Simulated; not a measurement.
# Monolayer T-CdBr2: surface electronic structure, part 2 of 3

How far below the vacuum do the levels of monolayer T-CdBr2 lie, and where along the normal do they sit?

DFT, PBEsol, plane-wave PAW, default files, scalar-relativistic (the session's first sound run).

So far, ionisation potential, upper face (eV): step 2 (relaxing the atoms) 7.16.

**3. Bands by layer (continued)**

The DOS has structure finer than the step of the table below, so its rows give means over 1 eV, whole bins alone (the curve runs from -15.6 to 8.72 eV). Peaks (eV: height): total -13.3: 12.7, -6.6: 22.9, -1.5: 5.71, -0.3: 7.85; Br 4p -3.6: 2.90, -1.5: 5.47, -0.3: 7.46, 4.3: 1.29; Cd 4d -6.6: 22.3; Cd 5s -13.6: 0.312, -3.6: 1.44, 4.3: 2.12; Cd 5p* 6.3: 2.47, 6.8: 2.84, 7.8: 4.10, 8.5: 6.26.

* holds the states left over by the projection beside any projected weight of its own. DOS against E, zero at the valence-band maximum; means over each step; values in states/eV/cell:

```
E (eV)   total    Br 4p    Cd 4d    Cd 5s   Cd 5p*    Br 4s
   -15       0        0        0        0        0        0
   -14   0.710  0.00457  0.00210   0.0980   1.2e-4    0.604
   -13    3.29   0.0119   0.0664   0.0591   6.4e-4     3.15
   -12       0        0        0        0        0        0
   -11       0        0        0        0        0        0
   -10       0        0        0        0        0        0
    -9       0        0        0        0        0        0
    -8       0        0        0        0        0        0
    -7    8.68    0.282     8.33  0.00947  0.00844   0.0536
    -6    1.32   0.0192     1.28   8.4e-4   6.7e-4   0.0113
    -5       0        0        0        0        0        0
    -4   0.852    0.537   0.0257    0.266  0.00450   0.0194
    -3    1.89     1.43   0.0362    0.316   0.0337   0.0723
    -2    2.53     2.40   0.0395  0.00658   0.0855  0.00514
    -1    3.54     3.39   0.0653  0.00643   0.0676  0.00466
     0    3.18     3.03    0.142   9.7e-4   0.0147  0.00116
     1       0        0        0        0        0        0
     2       0        0        0        0        0        0
     3  0.0314  0.00918   3.2e-5   0.0172  0.00128  0.00370
     4    1.80    0.594  0.00116     1.01    0.132   0.0628
     5   0.217   0.0598   7.8e-5   0.0980   0.0553  0.00374
     6    1.14   0.0260   1.6e-4   0.0168     1.09  0.00266
     7    2.16   0.0424   2.9e-4   0.0107     2.10  0.00152
     8    3.79   0.0514   5.0e-4  0.00377     3.73   8.2e-4
```

Sums over each group's atoms; a table of it gives point samples, which can step over narrow peaks. DOS of the group against E, zero at the valence-band maximum; values in states/eV:

```
E (eV)  layer 2: Cd 4d  layer 1: Br 4p  layer 3: Br 4p  layer 2: Cd 5s  layer 1: Br 4s  layer 3: Br 4s
   -15               0               0               0               0               0               0
   -14          3.4e-5          3.0e-4          3.0e-4          0.0243          0.0487          0.0487
   -13          0.0398         0.00225         0.00225         0.00750           0.788           0.788
   -12               0               0               0               0               0               0
   -11               0               0               0               0               0               0
   -10               0               0               0               0               0               0
    -9               0               0               0               0               0               0
    -8               0               0               0               0               0               0
    -7            5.98           0.156           0.156         0.00497          0.0111          0.0111
    -6         0.00153          1.0e-5          1.0e-5               0          1.2e-5          1.2e-5
    -5               0               0               0               0               0               0
    -4          3.2e-4         0.00232         0.00232         0.00226          5.3e-5          5.3e-5
    -3          0.0153           0.368           0.368           0.105          0.0196          0.0196
    -2          0.0376           0.965           0.965         0.00788         0.00208         0.00208
    -1          0.0268            1.11            1.11         0.00537         0.00177         0.00177
     0           0.111            1.11            1.11          3.7e-4          3.2e-4          3.2e-4
     1               0               0               0               0               0               0
     2               0               0               0               0               0               0
     3               0          1.1e-4          1.1e-4          4.3e-4          4.9e-5          4.9e-5
     4         0.00139           0.281           0.281           0.977          0.0314          0.0314
     5               0          1.6e-5          1.6e-5          4.1e-5          1.0e-5          1.0e-5
     6          1.8e-4          0.0145          0.0145          0.0184         0.00156         0.00156
     7          3.8e-4          0.0184          0.0184          0.0109          8.1e-4          8.1e-4
     8          5.1e-4          0.0194          0.0194         0.00287          2.8e-4          2.8e-4
```

This run's widths, added to any smearing of the DOS itself: Gaussian 0.35 eV, Lorentzian 0.05 eV plus 0.03 an eV of depth. Table of intensity by binding energy, zero at the valence-band maximum; values in % of the maximum within 13 eV:

```
binding energy (eV)  21.2 eV  150 eV  1486.7 eV  5414.7 eV
                 -1    0.668   0.325      0.183      0.320
                  0     42.7    17.2       8.48       16.2
                  1     42.9    16.8       7.93       15.8
                  2     33.8    13.4       6.39       12.7
                  3     17.3    8.11       3.90       8.61
                  4     4.61    2.64       1.49       2.95
                  5     1.16    1.44       1.31       1.47
                  6     6.33    10.1       10.1       10.2
                  7     34.1    53.4       53.2       53.3
                  8     1.37    2.20       2.12       2.26
                  9    0.447   0.815      0.700      0.905
                 10    0.230   0.598      0.416      0.751
                 11    0.143   0.765      0.401       1.08
                 12        -    1.93      0.807       2.92
                 13        -    24.8       9.46       38.1
                 14        -    9.16       3.49       14.2
                 15        -    1.24      0.498       1.88
```

Maxima picked by a test of local sharpness, so broad peaks and shoulders can be missing; peaks within 0.45 eV of a curve's cut are left out. Valence peaks, by row:

```
photon energy (eV)  binding energy (eV)  height (% of the maximum within 13 eV)  main shell  its share (%)
              21.2                6.706                                   62.33       Cd 4d          90.07
              21.2                3.456                                   29.91       Br 4p          98.11
              21.2                1.456                                   62.72       Br 4p          99.42
              21.2               0.3561                                     100       Br 4p          98.65
               150                13.31                                   41.28       Br 4s          97.47
               150                6.656                                     100       Cd 4d          96.71
               150                3.456                                   15.59       Br 4p          71.92
               150                1.456                                   24.51       Br 4p          97.22
               150               0.3561                                   40.06       Br 4p          94.13
              1487                13.31                                    15.7       Br 4s          94.67
              1487                6.656                                     100       Cd 4d          98.58
              1487                3.456                                   7.483       Br 4p          68.53
              1487                1.456                                   11.48       Br 4p          94.93
              1487               0.3561                                   19.59       Br 4p          88.02
              5415                13.31                                   63.66       Br 4s          97.86
              5415                6.656                                     100       Cd 4d          96.26
              5415                3.456                                   18.01       Br 4p          58.08
              5415                1.456                                   23.08       Br 4p          96.29
              5415               0.3561                                   37.57       Br 4p          93.59
```

From the valence-band maximum. The planar mean, electrostatic potential by z:

```
z (Å)  planar mean, electrostatic potential (eV)
    0                                       7.16
    1                                       7.16
    2                                       7.16
    3                                       7.16
    4                                       7.16
    5                                       7.14
    6                                       6.80
    7                                      -1.16
    8                                      -3.46
    9                                      -2.99
   10                                      -2.30
   11                                      -3.04
   12                                       6.65
   13                                       7.14
   14                                       7.16
   15                                       7.16
   16                                       7.16
   17                                       7.16
```

Shapes are the site's partial DOS without matrix elements, which overweights lines from ligand s bands. Intensity against emission energy less the core level's binding energy, zero at the valence-band maximum; read off at these points; values in % of the unpolarised maximum:

```
emission energy less the core level's binding energy (eV)  Br K-beta valence  Br K-beta valence, E along x  Br K-beta valence, E along y  Br K-beta valence, E along z  Br L3-N1
                                                    -15.0               1.45                          1.42                          1.42                          1.51      18.0
                                                    -14.0               1.76                          1.70                          1.70                          1.88      59.9
                                                    -13.0               2.09                          2.03                          2.03                          2.21      85.8
                                                    -12.0               2.43                          2.41                          2.41                          2.47      25.4
                                                    -11.0               2.97                          2.98                          2.98                          2.94      9.77
                                                    -10.0               3.80                          3.85                          3.85                          3.71      5.07
                                                     -9.0               5.18                          5.28                          5.28                          4.97      3.17
                                                     -8.0               7.62                          7.84                          7.84                          7.18      2.44
                                                     -7.0               11.4                          11.8                          11.8                          10.8      3.10
                                                     -6.0               14.9                          15.3                          15.3                          14.2      2.31
                                                     -5.0               22.0                          22.5                          22.5                          20.9      1.49
                                                     -4.0               38.9                          39.8                          39.8                          36.9      2.32
                                                     -3.0               62.1                          63.4                          63.4                          59.3      3.03
                                                     -2.0               85.8                          87.0                          87.0                          83.4      1.25
                                                     -1.0               99.9                          97.4                          97.4                           105     0.812
                                                     -0.8               99.5                          96.3                          96.3                           106     0.746
                                                      0.0               80.2                          77.0                          77.0                          86.5     0.532
                                                      1.0               41.3                          40.1                          40.1                          43.6     0.379
```

Sums over each group's atoms; left-over states aren't shared out by site. Site centres, by row:

```
  group  element  shell  occupied states  centre of occupied part (eV)  centre up to the window's top (eV)
layer 1       Br     4s             1.96                        -12.96                              -12.64
layer 1       Br     4p            5.552                        -1.554                              -1.124
layer 2       Cd     5s           0.7635                        -5.546                              0.3678
layer 2       Cd     4d            9.992                        -6.562                              -6.559
layer 3       Br     4s             1.96                        -12.96                              -12.64
layer 3       Br     4p            5.552                        -1.554                              -1.124
```

Window up to 8.7 eV. Shell moments, by row:

```
element  shell  occupied states an atom  centre of occupied part (eV)  rms width of occupied part (eV)  centre up to the window's top (eV)  rms width up to the window's top (eV)
     Br     4s                     1.96                        -12.96                            1.834                              -12.64                                  2.972
     Br     4p                    5.552                        -1.554                            1.439                              -1.124                                  2.143
     Cd     5s                   0.7635                        -5.546                            4.111                              0.3678                                  5.477
     Cd    5p*                   0.2159                        -1.985                            1.443                               7.369                                  1.753
     Cd     4d                    9.992                        -6.562                            1.128                              -6.559                                  1.144
```

Table of broadened DOS, unweighted empty DOS by E, zero at the valence-band maximum; read off at these points:

E (eV), broadened DOS, unweighted empty DOS (states/eV/cell) and a bar:
```
     2.50       0.00 
     3.00       0.01 
     3.50       0.31 ###
     4.00       1.80 ###############
     4.27       2.50 #####################
     4.50       1.81 ###############
     5.00       0.09 #
     5.50       0.20 ##
     6.00       1.24 ##########
     6.50       1.52 #############
     7.00       2.29 ###################
     7.50       3.20 ###########################
     8.00       3.54 ##############################
```

Recipe: projected DOS times atomic cross section and asymmetry factor (unpolarised light, 54.7° from the beam), occupied states only, Fermi edge at 300 K, a Lorentzian width of 0.05 eV growing by 0.03 eV per eV of binding energy, and a resolution of 0.35 eV. Each atom is damped by exp[−depth/(λ cos θ)], θ = 60° from the normal, λ from the universal curve. Curves are cut 10 eV under the photon energy, above any shell that the free atom's threshold puts out of reach, or at the lower edge of the window: 11.2 eV at 21.2 eV, 15.6 eV at 150 eV, 15.6 eV at 1486.7 eV and 15.6 eV at 5414.7 eV. A star in tables and legends marks shells that hold the states left over by the projection (0.8 % of the filled ones), a stand-in for orbitals that the files don't project on. Matrix elements of the solid and inelastic losses aren't modelled, nor non-dipole terms, which matter above 3 keV.

How the area divides among the shells (%):

```
shell  21.2 eV  150 eV  1486.7 eV  5414.7 eV
Br 4s      0.0    22.1       12.2       30.9
Br 4p     79.3    35.3       24.1       29.7
Cd 5s      0.0     1.0        0.7        2.0
Cd 4d     20.6    41.5       63.0       37.2
```

Cross sections used, in Mb an electron:

```
shell  21.2 eV  150 eV  1486.7 eV  5414.7 eV
Br 4s        -   0.046     0.0013     9.5e-5
Br 4p      3.2   0.026     8.7e-4     3.2e-5
Cd 5s   0.0084   0.012     3.6e-4     3.2e-5
Cd 4d     0.96   0.037     0.0026     4.5e-5
```

Regions along c: top from 10.2 to 14.6 Å, middle from 8.5 to 9.7 Å.

States with weight above 0.08 nearest the zero at K of the zone, within the window kept, -3.6 to 6.2 eV (levels that the program groups as degenerate share a row):

```
E (eV)  weight, total  weight, top  weight, middle
 -3.54           1.00         0.25            0.23
 -2.30           2.00         0.57            0.40
 -1.99           1.00         0.37            0.04
 -0.47           2.00         0.63            0.28
  4.48           1.00         0.24            0.31
```

States with weight above 0.08 nearest the zero at Γ of the zone, within the window kept, -3.6 to 6.2 eV (levels that the program groups as degenerate share a row):

```
E (eV)  weight, total  weight, top  weight, middle
 -3.18           1.00         0.23            0.29
 -0.83           1.00         0.30            0.12
 -0.46           2.00         0.74            0.09
  0.00           2.00         0.73            0.20
  3.35           1.00         0.24            0.21
  5.24           1.00         0.30            0.11
```

States with weight above 0.08 nearest the zero at M of the zone, within the window kept, -3.6 to 6.2 eV (levels that the program groups as degenerate share a row):

```
E (eV)  weight, total  weight, top  weight, middle
 -3.64           1.00         0.25            0.26
 -2.92           1.00         0.31            0.14
 -1.50           1.00         0.30            0.16
 -1.43           1.00         0.33            0.10
 -0.33           1.00         0.28            0.17
 -0.14           1.00         0.38            0.08
  3.80           1.00         0.24            0.30
  6.03           1.00         0.26            0.21
```

The largest force component on a free atom is 0.044 eV/Å, a little over the usual target of 0.03 eV/Å.

Measured cost: 4.9 s on 4 threads of Intel Xeon Platinum 8488C (Sapphire Rapids), shared host (SCF, states at listed k-points, fields at the nuclei and DOS, PBEsol, CdBr2, 3 atoms, k-mesh 12×12×1, cutoff 420 eV).

[end of part 2 of 3]

[Logs are printed without paths, hosts, clocks, repeated set-up lines and the standing remarks that a program may print on its own settings, such as how far it seeks lower states.]

[Hosts, paths, dates, database ids (printed as entryN), source tags and the programs' standing remarks are cut or masked in the printed files.]

[Maps of the electrostatic potential energy from the program leave out the sawtooth potential of an applied field or a dipole correction, so their vacuum need not be flat; work functions include it.]
